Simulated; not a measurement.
# Effective band structure of SrAl2Si2 with a Al vacancy, part 3 of 3

Aim: the bands of SrAl2Si2 with a Al vacancy unfolded onto the small cell's zone, to see what the defect does to them.

DFT, LDA, plane-wave PAW, default files, scalar-relativistic.

So far. Step 2 (The host crystal): The DOS rests on a finite mesh, so a small value at the Fermi level is uncertain. At the Fermi level the DOS is 0.69 states/eV a cell.

## Step 4: Unfolding onto the small cell (continued)

States with weight above 0.08 nearest the zero at Γ of the zone, within the window kept, -8.9 to 3.8 eV (levels that the program groups as degenerate share a row):

| E (eV) | weight, total |
| --- | --- |
| -0.81 | 0.72 |
| -0.69 | 0.17 |
| -0.30 | 0.14 |
| -0.26 | 0.32 |
| -0.15 | 0.27 |
| 0.12 | 0.38 |
| 0.44 | 0.43 |
| 0.63 | 0.13 |
| 0.74 | 0.24 |
| 0.83 | 0.61 |

States with weight above 0.08 nearest the zero at M of the zone, within the window kept, -8.9 to 3.8 eV (levels that the program groups as degenerate share a row):

| E (eV) | weight, total |
| --- | --- |
| -1.98 | 0.49 |
| -1.87 | 0.27 |
| -1.79 | 0.70 |
| -1.52 | 0.63 |
| -0.93 | 0.53 |
| -0.69 | 0.26 |
| -0.26 | 0.19 |
| -0.15 | 0.10 |
| 0.12 | 0.52 |
| 0.44 | 0.32 |

States with weight above 0.08 nearest the zero at A of the zone, within the window kept, -8.9 to 3.8 eV (levels that the program groups as degenerate share a row):

| E (eV) | weight, total |
| --- | --- |
| -0.82 | 0.34 |
| -0.62 | 0.48 |
| -0.35 | 0.24 |
| -0.31 | 0.55 |
| -0.27 | 0.62 |
| 0.17 | 0.17 |
| 0.18 | 0.27 |
| 0.34 | 0.73 |
| 0.47 | 0.59 |
| 0.66 | 0.12 |

The largest force component on a free atom is 0.021 eV/Å, so the atoms are at rest for these settings too. At the Fermi level the DOS is 5.21 states/eV a cell, and on the broadened curves Si 3p holds 78 % of the total there.

## Step 5: Other settings

This step: DFT, LDA, plane-wave PAW, default files, scalar-relativistic; changed: kpoints.mp_grid.grid = [4, 4, 4], scf.convergence.dr2_threshold = 1e-11.

Other settings are tried.

input.yaml reads:

```yaml
crystal:
  lattice:
    - [4.1903851104, -7.2579599144, 0.0]
    - [-4.1903851104, -7.2579599144, 0.0]
    - [-2.0951925552, 3.6289799572, -7.43921561]
  atoms:
    - { symbol: Sr, position: [0.500614378, 0.5005750146, 0.0008032188] }
    - { symbol: Sr, position: [-0.0003861739, 0.5005750146, 0.0008032188] }
    - { symbol: Sr, position: [0.5021195712, -0.0016001155, 0.0026390268] }
    - { symbol: Sr, position: [0.0016115268, -0.000333697, 0.0028893566] }
    - { symbol: Si, position: [0.1915390016, 0.3363710182, 0.7194490214] }
    - { symbol: Si, position: [0.6948087199, 0.3332300629, 0.7228475027] }
    - { symbol: Si, position: [0.1914577588, 0.8324844113, 0.7192831956] }
    - { symbol: Si, position: [0.6953410255, 0.8324844113, 0.7192831956] }
    - { symbol: Si, position: [0.3038644005, 0.166130756, 0.2754486969] }
    - { symbol: Si, position: [0.8054535404, 0.166130756, 0.2754486969] }
    - { symbol: Si, position: [0.3045904735, 0.6673481334, 0.2765290803] }
    - { symbol: Si, position: [0.8080507481, 0.6665315441, 0.2826330404] }
    - { symbol: Al, position: [0.021565018, 0.3357201023, 0.3788501384] }
    - { symbol: Al, position: [0.5193070165, 0.3332843163, 0.3718983493] }
    - { symbol: Al, position: [0.0217609705, 0.8319137332, 0.3790487823] }
    - { symbol: Al, position: [0.5253740785, 0.8319137332, 0.3790487823] }
    - { symbol: Al, position: [0.4777880133, 0.1666509129, 0.6228464318] }
    - { symbol: Al, position: [0.9784075056, 0.1666509129, 0.6228464318] }
    - { symbol: Al, position: [0.4780179752, 0.6672723133, 0.6233082636] }
kpoints:
  mp_grid: { grid: [4, 4, 4] }
scf:
  occupations: { method: fermi_dirac, width: 0.05 }
  n_extra_bands: 23
  convergence: { dr2_threshold: 1.0e-11 }
hamiltonian:
  xc: lda
  pseudopotentials: { kind: paw }
output:
  forces: true
  stress: true
  eigenstates:
    kpoints:
      - [0.0, 0.0, 0.0]
      - [0.0, -0.25, 0.0]
      - [0.0, -0.5, 0.0]
      - [0.0, 0.25, 0.0]
      - [-0.333333, -0.166666, 0.1666665]
      - [0.333334, -0.333332, 0.333333]
      # [... 8 more points ...]
      - [-0.333333, -0.166666, -0.3333335]
      - [0.333334, -0.333332, -0.166667]
    e_range: [-9.0, 4.0]
    unfold: { supercell_matrix: [[0, -2, 0], [-2, -2, 0], [0, 1, -1]] }
```

Started as:

```
$ dft run input.yaml --threads 4 --pin off --max-ram 12288MiB --backend cpu --events-out ev --progress --plain --runs-dir out
```

Numbers of over 12 decimals in the logs are rounded to 6 here.

The program printed:

```text
[...]
Crystal: 19 atoms, lattice volume = 452.507 Å³
Basis set: ecut = 420 eV, 8823 PW (Γ)
Bands: 70, of which v1, the nominal top of the filled ones, is band 47 counted from 1 (46 counted from 0)
Symmetry: 2 space group operations
[...]
k-points: 24 of 64 (time reversal used)
[...]
SCF iter   1: F=—  HF=-22240.481396 eV  |F-HF|=—  |Δ(HF+E_count)|=         —  Δρ=4.42e-3  dr2=1.70e-1  ethr=1.77e-3  ⟨swp⟩=9.6  Hψ=10319  notcnv=0  defer=161
[...]
SCF iter  12: F=-22240.438301 eV  HF=-22240.438301 eV  |F-HF|=3.64e-12  |Δ(HF+E_count)|=    0.00e0  Δρ=1.14e-8  dr2=1.75e-12  ethr=1.00e-12  ⟨swp⟩=16.6  Hψ=11689  notcnv=0
SCF 1 converged in 12 iterations: F = -22240.438301 eV  dr2 = 1.75e-12
[...]
SCF converged after 12 iterations
Free energy (F): -22240.438301 eV
[...]
Internal energy: -22240.384838 eV  (E = F + TS)
E sigma→0 (E₀):  -22240.411570 eV
Entropy (-TS):   -0.053463 eV (-2.814 meV/atom)
Fermi energy:    5.998344 eV
[...]
--- Forces (eV/Å), atoms counted from 1 ---
  atom   1  Sr    -0.00073353    -0.01839219    -0.00039592
  atom   2  Sr    -0.01629487     0.00856083    -0.00039592
  atom   3  Sr     0.01292513     0.00746233     0.00759530
  atom   4  Sr     0.00209018     0.00120677     0.01212881
  atom   5  Si     0.01923379     0.01110463     0.02108121
  atom   6  Si    -0.00790837    -0.00456590     0.00764724
  atom   7  Si     0.00434222    -0.02192622     0.00738662
  atom   8  Si    -0.01681756     0.01472358     0.00738662
  atom   9  Si    -0.00104216    -0.00217191    -0.00432132
  atom  10  Si    -0.00240201     0.00018342    -0.00432132
  atom  11  Si     0.00763934     0.00441057    -0.00644959
  atom  12  Si    -0.00238148    -0.00137495     0.01846408
  atom  13  Al     0.01046024     0.00603922    -0.01754265
  atom  14  Al    -0.00703013    -0.00405885    -0.00949409
  atom  15  Al     0.00301512    -0.01091019    -0.02005910
  atom  16  Al    -0.00794094     0.00806627    -0.02005910
  atom  17  Al     0.00325296    -0.00894566     0.00164142
  atom  18  Al    -0.00612069     0.00728998     0.00164142
  atom  19  Al     0.00571340     0.00329863    -0.00192612
  max |Σ_I F_I| component: 7.59e-6 eV/Å
--- Stress (GPa, compression-positive) ---
       -2.946865      -0.014979       0.001729
       -0.014979      -2.929569       0.000998
        0.001729       0.000998      -2.901486
  P = ⅓ Tr σ = -2.9260 GPa (-29.260 kbar)
--- Band table (eV; the first three rows and the last of 24) ---
  k-point 0: bands = [... 43 lower, 5.7746, 5.8785, 6.1542, 6.4652, 6.6579, 6.7657, 6.8645, 6.9005, ... 19 higher]
  k-point 1: bands = [... 43 lower, 5.5227, 5.7625, 5.7699, 6.3214, 6.3599, 6.3903, 6.6560, 6.6647, ... 19 higher]
  k-point 2: bands = [... 43 lower, 5.6783, 5.7163, 5.7656, 6.1988, 6.2120, 6.3700, 6.5037, 6.6842, ... 19 higher]
  k-point 23: bands = [... 43 lower, 5.1699, 5.2659, 5.6463, 5.9048, 6.3533, 7.3748, 7.5224, 7.8536, ... 19 higher]
```

Wall time 28 s (4 threads of Intel Xeon Platinum 8488C (Sapphire Rapids), shared host); peak memory 1.3 GiB.

Residual by cycle:

cycle, log10 residual and a bar from the least value:
```
        1       -0.8 ##############################
        2       -1.2 #############################
        3       -2.4 #########################
        4       -3.3 #######################
        5       -4.4 ####################
        6       -5.5 #################
        7       -6.6 ##############
        8       -7.6 ###########
        9       -8.7 ########
       10       -9.7 ######
       11      -10.7 ###
       12      -11.8
```

The run finished with changed settings (kpoints.mp_grid.grid = [4, 4, 4] and scf.convergence.dr2_threshold = 1e-11); it serves as a test.

Side by side:

| quantity | this run | sound run | difference |
| --- | --- | --- | --- |
| free energy (eV) | -22240.44 | -22240.47 | 0.0323 |
| energy at zero smearing (eV) | -22240.41 | -22240.45 | 0.0371 |
| smearing term TS (eV) | 0.053463 | 0.043839 | 0.00962 |
| Fermi energy (eV) | 5.9983 | 6.0276 | -0.0293 |
| gap by band count (eV) | -0.72076 | -0.72420 | 0.00343 |
| pressure (GPa) | -2.9260 | -2.9488 | 0.0228 |

## Step 6: Summary of results

```json
{"least gap of the main run, on its meshes and path": "under 0.05 eV or none", "weight of the stored levels near the edges (6 eV each way at most) held by levels of under half a state": "50 %, in 26.3 levels a point", "strongest listed peak within 13 eV of the zero, at 1486.7 eV": "7.2 eV binding, mostly Si 3s", "strongest listed peak within 13 eV of the zero, at 21.2 eV": "0.9 eV binding, mostly Sr 4d*"}
```

**Reading.** In SrAl2Si2 with a Al vacancy, 11 % of the unfolded weight of the stored levels near the edges (6 eV each way at most) lies in levels of weight 0.8 or more, which follow one band of the small cell, and 50 % in levels under 0.5 (counting the strongest levels, 40 or so a point); close or degenerate levels can share a band's weight without a visible splitting, and the cell has no clear gap on its mesh. At 21.2 eV the valence spectrum has its highest listed peaks within 10.8 eV at 0.9 eV (Sr 4d*), 1.9 eV (mixed, Si 3p leading), 3.9 eV (mixed, Si 3p leading) and 7.2 eV (Si 3s). At 1486.7 eV the valence spectrum has its highest listed peaks within 13 eV at 1.0 eV (mixed, Si 3p leading), 1.9 eV (mixed, Si 3p leading), 4.0 eV (mixed, Si 3s leading) and 7.2 eV (Si 3s), and the deeper Sr 4p line at 17.1 eV is higher still (without the spin–orbit splitting that a measurement shows). The shell named is the one with most of the intensity, cross sections included, not always the one with most states there. The structure comes from a computed Materials Project entry, not from a measurement. Point labels of the unfolded spectra are those of the small cell's ideal zone; band tables of other cells use their own zones, and a strained cell shifts the points a little. One cell of 19 atoms and one direction of each star were sampled; over many such cells the split levels would merge into broadened bands.

[Logs are printed without paths, hosts, clocks, repeated set-up lines and the standing remarks that a program may print on its own settings, such as how far it seeks lower states.]

[Hosts, paths, dates, database ids (printed as entryN), source tags and the programs' standing remarks are cut or masked in the printed files.]

[Maps of the electrostatic potential energy from the program leave out the sawtooth potential of an applied field or a dipole correction, so their vacuum need not be flat; work functions include it.]
